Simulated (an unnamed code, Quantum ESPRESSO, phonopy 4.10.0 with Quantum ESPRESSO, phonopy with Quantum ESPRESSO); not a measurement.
# Praseodymium (P6_3/mmc): zone-centre modes from displaced atoms

Is this structure of Praseodymium (P6_3/mmc) stable at the zone centre?

Calculated with Quantum ESPRESSO 7.5; DFT PBE, scalar-relativistic, plane waves, PseudoDojo norm-conserving, 4f in core pseudopotentials (first level).

## Step 1: Starting point

It takes space group P6_3/mmc (No. 194, hexagonal). Conventional cell: a = 3.673 Å, b = 3.673 Å, c = 11.835 Å, α = 90.00°, β = 90.00°, γ = 120.00°. Pr has 12 Pr at 3.64 to 3.67 Å nearest. Nearest to Pr lie 12 Pr at 3.64 to 3.67 Å.

Structure file:

```cif
data_structure
_symmetry_space_group_name_H-M 'P 1'
_symmetry_Int_Tables_number 1
_cell_length_a 3.6725
_cell_length_b 3.6725
_cell_length_c 11.8354
_cell_angle_alpha 90.000
_cell_angle_beta 90.000
_cell_angle_gamma 120.000
_cell_volume 138.24
loop_
_atom_site_label
_atom_site_type_symbol
_atom_site_fract_x
_atom_site_fract_y
_atom_site_fract_z
_atom_site_occupancy
Pr1 Pr 0.00000 0.00000 0.00000 1
Pr2 Pr 0.00000 0.00000 0.50000 1
Pr3 Pr 0.33333 0.66667 0.75000 1
Pr4 Pr 0.66667 0.33333 0.25000 1
```

## Step 2: A first look

A cheap run with smearing and empty bands tells whether the crystal has a gap, which sets the smearing width and the k meshes later on.

This step: DFT PBE, scalar-relativistic, plane waves, norm-conserving pseudopotentials, 4f in core (unnamed code).

input.yaml

```yaml
crystal:
  lattice:
    - [3.6725, 0.0, 0.0]
    - [-1.83625, 3.1804783, 0.0]
    - [0.0, 0.0, 11.8354]
  atoms:
    - { symbol: Pr, position: [0.0, 0.0, 0.0] }
    - { symbol: Pr, position: [0.0, 0.0, 0.5] }
    - { symbol: Pr, position: [0.33333333, 0.66666667, 0.75] }
    - { symbol: Pr, position: [0.66666667, 0.33333333, 0.25] }
kpoints:
  mp_grid: { grid: [6, 6, 2] }
hamiltonian:
  xc: pbe
  pseudopotentials:
    kind: nc
    paw: { Pr: "pseudopotentials/pbe/nc/lanthanide_3plus/Pr.nc.paw" }
scf:
  occupations: { method: gaussian, width: 0.1 }
output:
  forces: true
  stress: true
  eigenvalues: true
```

The run is started by

```sh
$ dft run input.yaml --threads 4 --pin off --max-ram 9216MiB --backend cpu --events-out ev --progress --plain --runs-dir out
```

Numbers of over 12 decimals in the logs are rounded to 6 here.

The program printed:

```text
Engine: dft, aarch64-unknown-linux-gnu
Pseudopotentials: kind: nc
Pseudopotential: Pr, nc, valence charge 11, recommended cutoff 653.07327 eV (normal), <dir>
Functional definition: PBE
  parameter kappa = 0.804
  parameter beta = 0.066725
  exchange = pbe_x(kappa = kappa, mu = beta*pi^2/3)
  correlation = pbe_c(beta = beta)
Crystal: 4 atoms, lattice volume = 138.241 Å³
Basis set: ecut = 653.07327 eV, 5251 PW (Γ), exchange–correlation on 64×64×200 points (8 copies of the dense FFT grid, shifted against one another)
Bands: 27, of which v1, the nominal top of the filled ones, is band 22 counted from 1 (21 counted from 0)
Symmetry: 24 space group operations
Space group: P63/mmc (ITA 194), of the structure as read, at distance tolerance 5.2e-5 Å
k-points: 14 of 72
Non-local potential: Pr, projectors of the file, l = 0: 2, l = 1: 2, l = 2: 2, l = 3: 1
Initial density: superposition of atomic densities (chi_scale 0.1, normalization cell)
[...]
Σ components = -4010.273245   (vs F -4010.273245, Δ=0.00e0)
--- Forces (eV/Å), atoms counted from 1 ---
  atom   1  Pr    -0.00000000    -0.00000000     0.00000000
  atom   2  Pr    -0.00000000     0.00000000     0.00000000
  atom   3  Pr    -0.00000000    -0.00000000     0.00000000
  atom   4  Pr    -0.00000000     0.00000000     0.00000000
  max |Σ_I F_I| component: 1.39e-17 eV/Å
--- Stress (GPa, compression-positive) ---
        1.743376       0.000000      -0.000000
       -0.000000       1.743376      -0.000000
       -0.000000      -0.000000       2.083913
  P = ⅓ Tr σ = 1.8569 GPa (18.569 kbar)
--- Band table (eV; the first three rows and the last of 14) ---
  k-point 0: bands = [... 18 lower, 8.9701, 9.3187, 12.0530, 12.0970, 12.5270, 12.5270, 12.6126, 12.6126, ... 1 higher]
  k-point 1: bands = [... 18 lower, 9.3509, 9.3509, 12.4575, 12.4575, 12.6785, 12.6785, 12.6785, 12.6785, ... 1 higher]
  k-point 2: bands = [... 18 lower, 9.5409, 9.9571, 11.3687, 11.6511, 11.8189, 11.9197, 12.2303, 12.7232, ... 1 higher]
  k-point 13: bands = [... 18 lower, 10.8466, 10.8466, 11.1270, 11.1270, 11.1796, 11.1796, 12.2775, 12.2775, ... 1 higher]
[key lines of the parts left out:]
SCF converged after 8 iterations
Free energy (F): -4010.273245 eV
Fermi energy:    11.307399 eV
```

The job ended after 1.3 s (4 threads of Arm Neoverse V1, shared host; peak memory 0.47 GiB; 4.8 s of CPU time).

Worked out from the results:

| Item | Value |
| --- | --- |
| pressure | 1.857 GPa |
| volume per atom | 34.56 Å³ |
| gap on the k-mesh | 0 eV |

No gap opens on this mesh, so smearing is kept; the start stands at 1.9 GPa.

## Step 3: The level's own cell, Quantum ESPRESSO PBE

A level has its own equilibrium cell, which is sought here. Plane waves with 4f in core potentials: the basis doesn't move with the atoms and converges with the cutoff.

This step: DFT PBE, scalar-relativistic, plane waves, PseudoDojo norm-conserving, 4f in core pseudopotentials (Quantum ESPRESSO 7.5).

relax.py

```python
import os
import numpy as np
from ase.io import read, write
from ase.calculators.espresso import Espresso, EspressoProfile
from ase.constraints import FixSymmetry
from ase.optimize import BFGS
from ase.filters import FrechetCellFilter

def calculator(label):
    return Espresso(profile=EspressoProfile(command='mpirun -n 4 pw.x -nk 4', pseudo_dir=os.path.abspath('pseudo')), directory=label,
                    pseudopotentials={'Pr': 'Pr.upf'}, kpts=(15, 15, 4),
                    input_data=dict(ecutwfc=50.0, ecutrho=200.0, occupations='smearing', smearing='fd', degauss=0.00735, conv_thr=1e-10,
                                    mixing_beta=0.7, electron_maxstep=200, tprnfor=True, tstress=True, disk_io='none'))

atoms = read('POSCAR')
atoms.set_constraint(FixSymmetry(atoms, symprec=1e-3))
atoms.calc = calculator('relax')
opt = BFGS(FrechetCellFilter(atoms), trajectory='relax.traj')
if not opt.run(fmax=0.002, steps=80):
    raise RuntimeError('relaxation not converged')
print('cell', atoms.cell.cellpar().round(4), 'volume per atom', round(atoms.get_volume() / len(atoms), 4))
```

POSCAR

```
Pr
 1.0000000000000000
     3.6724999999999999    0.0000000000000000    0.0000000000000000
    -1.8362499999999999    3.1804782999999999    0.0000000000000000
     0.0000000000000000    0.0000000000000000   11.8353999999999999
 Pr 
   4
Direct
  0.0000000000000000  0.0000000000000000  0.0000000000000000
  0.0000000000000000  0.0000000000000000  0.5000000000000000
  0.3333333299999999  0.6666666699999999  0.7500000000000000
  0.6666666700000000  0.3333333299999999  0.2500000000000000
```

The run is started by

```sh
$ python relax.py
```

The program printed:

```text
[clock times left out]
Step          Energy          fmax
BFGS:    0    -4010.534431        0.358220
BFGS:    1    -4010.539653        0.328150
BFGS:    2    -4010.567498        0.008070
BFGS:    3    -4010.567518        0.000831
cell [  3.7302   3.7302  12.0179  90.      90.     120.    ] volume per atom 36.2046
```

Step by step:

| step | energy less that of the first step (eV) | volume (Å³) |
| --- | --- | --- |
| 1 | 0.0000 | 138.24 |
| 2 | -0.0052 | 138.77 |
| 3 | -0.0331 | 144.68 |
| 4 | -0.0331 | 144.82 |

| conventional cell, symmetrised | before | after | change |
| --- | --- | --- | --- |
| a (Å) | 3.673 | 3.730 | +1.6 % |
| b (Å) | 3.673 | 3.730 | +1.6 % |
| c (Å) | 11.835 | 12.018 | +1.5 % |
| volume (Å³/atom) | 34.56 | 36.20 | +4.8 % |

The relaxed structure:

```
Pr
1.0
     3.73021    0.00000    0.00000
    -1.86510    3.23045    0.00000
     0.00000    0.00000   12.01786
Pr
4
Cartesian
  0.0000 0.0000 0.0000
  0.0000 0.0000 6.0089
  0.0000 2.1536 9.0134
  1.8651 1.0768 3.0045
```

Numbers from this step:

```
volume per atom : 36.20 Å³
```

The cutoff is raised for this step, since the stress converges more slowly than the forces and a low one would shrink the cell.

## Step 4: Displaced cells, Quantum ESPRESSO PBE (own cell)

At the zone centre all cells move alike, so single atoms of the unit cell are moved, by 0.02 Å along the few directions that symmetry leaves unlike.

forces.py

```python
import os
import numpy as np
from ase.io import read, write
from ase.calculators.espresso import Espresso, EspressoProfile
from glob import glob

def calculator(label):
    return Espresso(profile=EspressoProfile(command='mpirun -n 4 pw.x -nk 4', pseudo_dir=os.path.abspath('pseudo')), directory=label,
                    pseudopotentials={'Pr': 'Pr.upf'}, kpts=(15, 15, 4),
                    input_data=dict(ecutwfc=44.0, ecutrho=176.0, occupations='smearing', smearing='fd', degauss=0.00735, conv_thr=1e-10,
                                    mixing_beta=0.7, electron_maxstep=200, tprnfor=True, tstress=False, disk_io='none'))

forces = []
for name in sorted(glob('POSCAR-*')):
    atoms = read(name, format='vasp')
    atoms.calc = calculator(name.replace('POSCAR', 'disp'))
    forces.append(atoms.get_forces())
    print(name, 'energy', round(atoms.get_potential_energy(), 6), 'eV  largest force', round(float(abs(forces[-1]).max()), 5), 'eV/A', flush=True)
np.save('forces.npy', np.array(forces))
```

POSCAR

```
Pr
 1.0000000000000000
     3.7302066132996239    0.0000000000000000    0.0000000000000000
    -1.8651033066498119    3.2304536884821893    0.0000000000000000
     0.0000000000000000    0.0000000000000000   12.0178627000000002
 Pr 
   4
Direct
  0.0000000000000000  0.0000000000000000  0.0000000000000000
  0.0000000000000000  0.0000000000000000  0.4999999999999999
  0.3333333333333333  0.6666666666666666  0.7499999999999999
  0.6666666666666665  0.3333333333333333  0.2500000000000000
```

displace.py

```python
import phonopy
from phonopy.interface.calculator import read_crystal_structure, write_supercells_with_displacements

cell, info = read_crystal_structure('POSCAR', interface_mode='vasp')
ph = phonopy.Phonopy(cell, supercell_matrix=[1, 1, 1], primitive_matrix='P')
ph.generate_displacements(distance=0.02)
write_supercells_with_displacements('vasp', ph.supercell, ph.supercells_with_displacements)
ph.save('phonopy_disp.yaml')
print(len(ph.supercells_with_displacements), 'displaced supercells of', len(ph.supercell), 'atoms')
```

The run is started by

```sh
$ python displace.py
$ python forces.py
```

The program printed:

```text
POSCAR-001 energy -4010.565839 eV  largest force 0.05143 eV/A
POSCAR-002 energy -4010.565843 eV  largest force 0.05095 eV/A
```

The largest force component is 0.051 eV/Å.

## Step 5: From forces to phonons, Quantum ESPRESSO PBE (own cell)

Forces over shifts give the constants, symmetry fills in the rest, and the drift of the forces is removed so that the acoustic modes vanish at Γ.

phonons.py

```python
import numpy as np
import phonopy

ph = phonopy.load('phonopy_disp.yaml', produce_fc=False, is_nac=False)
f = np.load('forces.npy')
ph.forces = f - f.mean(axis=1, keepdims=True)
ph.produce_force_constants()
ph.symmetrize_force_constants()
ph.run_qpoints([[0, 0, 0]])
print('THz', np.round(ph.qpoints.frequencies[0], 3))
ph.set_irreps([0, 0, 0], degeneracy_tolerance=0.05)
ph.show_irreps()
```

The run is started by

```sh
$ python phonons.py
```

The program printed:

```text
THz [-0.     0.     0.     1.096  1.096  1.139  1.139  1.459  1.459  2.367
  2.386  2.701]

-------------------------------
  Irreducible representations
-------------------------------
q-point: [0. 0. 0.]
Point group: 6/mmm
Point group at q-point: 6/mmm

Original rotation matrices:

     1         2         3         4         5         6
 --------  --------  --------  --------  --------  --------
  1  0  0  -1  0  0   1 -1  0  -1  1  0   0 -1  0   0  1  0
  0  1  0   0 -1  0   1  0  0  -1  0  0   1 -1  0  -1  1  0
  0  0  1   0  0 -1   0  0  1   0  0 -1   0  0  1   0  0 -1

     7         8         9        10        11        12
 --------  --------  --------  --------  --------  --------
 -1  0  0   1  0  0  -1  1  0   1 -1  0   0  1  0   0 -1  0
  0 -1  0   0  1  0  -1  0  0   1  0  0  -1  1  0   1 -1  0
  0  0  1   0  0 -1   0  0  1   0  0 -1   0  0  1   0  0 -1

    13        14        15        16        17        18
 --------  --------  --------  --------  --------  --------
  0 -1  0   0  1  0  -1  0  0   1  0  0  -1  1  0   1 -1  0
 -1  0  0   1  0  0  -1  1  0   1 -1  0   0  1  0   0 -1  0
  0  0 -1   0  0  1   0  0 -1   0  0  1   0  0 -1   0  0  1

    19        20        21        22        23        24
 --------  --------  --------  --------  --------  --------
  0  1  0   0 -1  0   1  0  0  -1  0  0   1 -1  0  -1  1  0
  1  0  0  -1  0  0   1 -1  0  -1  1  0   0 -1  0   0  1  0
  0  0 -1   0  0  1   0  0 -1   0  0  1   0  0 -1   0  0  1

Transformation matrix:

 1.000  0.000  0.000
 0.000  1.000  0.000
 0.000  0.000  1.000

Rotation matrices after transformation matrix:

     E         i        C6        S3        C3        S6
 --------  --------  --------  --------  --------  --------
  1  0  0  -1  0  0   1 -1  0  -1  1  0   0 -1  0   0  1  0
  0  1  0   0 -1  0   1  0  0  -1  0  0   1 -1  0  -1  1  0
  0  0  1   0  0 -1   0  0  1   0  0 -1   0  0  1   0  0 -1

    C2        sgh       C3        S6        C6        S3
 --------  --------  --------  --------  --------  --------
 -1  0  0   1  0  0  -1  1  0   1 -1  0   0  1  0   0 -1  0
  0 -1  0   0  1  0  -1  0  0   1  0  0  -1  1  0   1 -1  0
  0  0  1   0  0 -1   0  0  1   0  0 -1   0  0  1   0  0 -1

   C2''       sgv       C2'       sgd      C2''       sgv
 --------  --------  --------  --------  --------  --------
  0 -1  0   0  1  0  -1  0  0   1  0  0  -1  1  0   1 -1  0
 -1  0  0   1  0  0  -1  1  0   1 -1  0   0  1  0   0 -1  0
  0  0 -1   0  0  1   0  0 -1   0  0  1   0  0 -1   0  0  1

    C2'       sgd      C2''       sgv       C2'       sgd
 --------  --------  --------  --------  --------  --------
  0  1  0   0 -1  0   1  0  0  -1  0  0   1 -1  0  -1  1  0
  1  0  0  -1  0  0   1 -1  0  -1  1  0   0 -1  0   0  1  0
  0  0 -1   0  0  1   0  0 -1   0  0  1   0  0 -1   0  0  1

Character table:

  1 (  -0.000): Not found. Try adjusting tolerance value in IRREPS.
    ( 3,   0.0) ( 3, 180.0) ( 2,   0.0) ( 2, 180.0) ( 0,   0.0) ( 0,   0.0)
    ( 1, 180.0) ( 1,   0.0) ( 0,   0.0) ( 0,   0.0) ( 2,   0.0) ( 2, 180.0)
    ( 1, 180.0) ( 1,   0.0) ( 1, 180.0) ( 1,   0.0) ( 1, 180.0) ( 1,   0.0)
    ( 1, 180.0) ( 1,   0.0) ( 1, 180.0) ( 1,   0.0) ( 1, 180.0) ( 1,   0.0)

  4 (   1.096): Not found. Try adjusting tolerance value in IRREPS.
    ( 4,   0.0) ( 0,   0.0) ( 2, 180.0) ( 0,   0.0) ( 2, 180.0) ( 0,   0.0)
    ( 4,   0.0) ( 0,   0.0) ( 2, 180.0) ( 0,   0.0) ( 2, 180.0) ( 0,   0.0)
    ( 0,   0.0) ( 0,   0.0) ( 0,   0.0) ( 0,   0.0) ( 0,   0.0) ( 0,   0.0)
    ( 0,   0.0) ( 0,   0.0) ( 0,   0.0) ( 0,   0.0) ( 0,   0.0) ( 0,   0.0)

  8 (   1.459): E1u
    ( 2,   0.0) ( 2, 180.0) ( 1,   0.0) ( 1, 180.0) ( 1, 180.0) ( 1,   0.0)
    ( 2, 180.0) ( 2,   0.0) ( 1, 180.0) ( 1,   0.0) ( 1,   0.0) ( 1, 180.0)
    ( 0,   0.0) ( 0,   0.0) ( 0,   0.0) ( 0,   0.0) ( 0,   0.0) ( 0,   0.0)
    ( 0,   0.0) ( 0,   0.0) ( 0,   0.0) ( 0,   0.0) ( 0,   0.0) ( 0,   0.0)

 10 (   2.367): Not found. Try adjusting tolerance value in IRREPS.
    ( 2,   0.0) ( 0,   0.0) ( 2, 180.0) ( 0,   0.0) ( 2,   0.0) ( 0,   0.0)
    ( 2, 180.0) ( 0,   0.0) ( 2,   0.0) ( 0,   0.0) ( 2, 180.0) ( 0,   0.0)
    ( 0,   0.0) ( 2, 180.0) ( 0,   0.0) ( 2,   0.0) ( 0,   0.0) ( 2, 180.0)
    ( 0,   0.0) ( 2,   0.0) ( 0,   0.0) ( 2, 180.0) ( 0,   0.0) ( 2,   0.0)

 12 (   2.701): A2u
    ( 1,   0.0) ( 1, 180.0) ( 1,   0.0) ( 1, 180.0) ( 1,   0.0) ( 1, 180.0)
    ( 1,   0.0) ( 1, 180.0) ( 1,   0.0) ( 1, 180.0) ( 1,   0.0) ( 1, 180.0)
    ( 1, 180.0) ( 1,   0.0) ( 1, 180.0) ( 1,   0.0) ( 1, 180.0) ( 1,   0.0)
    ( 1, 180.0) ( 1,   0.0) ( 1, 180.0) ( 1,   0.0) ( 1, 180.0) ( 1,   0.0)
```

Worked out from the results:

```yaml
highest_optical_zone_centre_mode_no_lo_to_term: 90.11 cm⁻¹
lowest_optical_zone_centre_mode: 36.55 cm⁻¹
```

No LO-TO term; unit eigenvectors of the mass-weighted matrix. Modes at Γ:

```csv
mode,frequency (cm⁻¹)
1,0.0
2,0.0
3,0.0
4,36.5
5,36.5
6,38.0
7,38.0
8,48.7
9,48.7
10,79.0
11,79.6
12,90.1
```

Displacements in mode 5 (36.5 cm⁻¹), the largest set to 1:
```
Pr1  0.01 -1.00  0.00
Pr2 -0.01  1.00  0.00
Pr3  0.00  0.00  0.00
Pr4  0.00  0.00  0.00
```

Displacements in mode 12 (90.1 cm⁻¹), the largest set to 1:
```
Pr1  0.00  0.00  1.00
Pr2  0.00  0.00  1.00
Pr3  0.00  0.00 -1.00
Pr4  0.00  0.00 -1.00
```

The lowest optical mode at Γ lies at 37 cm⁻¹.

## Step 6: Outcome

- space group after relaxation: P6_3/mmc
- highest optical zone-centre mode (no LO-TO term) (first level): 90.1 cm⁻¹

In words: With Quantum ESPRESSO PBE the optical modes of Praseodymium at the zone centre run from 37 to 90 cm⁻¹, so it is stable at Γ. These are harmonic frequencies at zero temperature: anharmonic shifts and linewidths and thermal expansion are left out. Spin-orbit coupling is left out, which can matter for the heavy elements here. In a metal the frequencies hang on the k mesh and the smearing, most of all near Kohn anomalies. The 4f electrons are frozen in the core as for a trivalent ion, so their moments and any magnetic order are left out.

[Host names and launcher messages were left out of these logs when they were recorded.]

[Logs are printed without paths, hosts, clocks, repeated set-up lines and the standing remarks that a program may print on its own settings, such as how far it seeks lower states.]

[Hosts, paths, dates, database ids (printed as entryN), source tags and the programs' standing remarks are cut or masked in the printed files.]
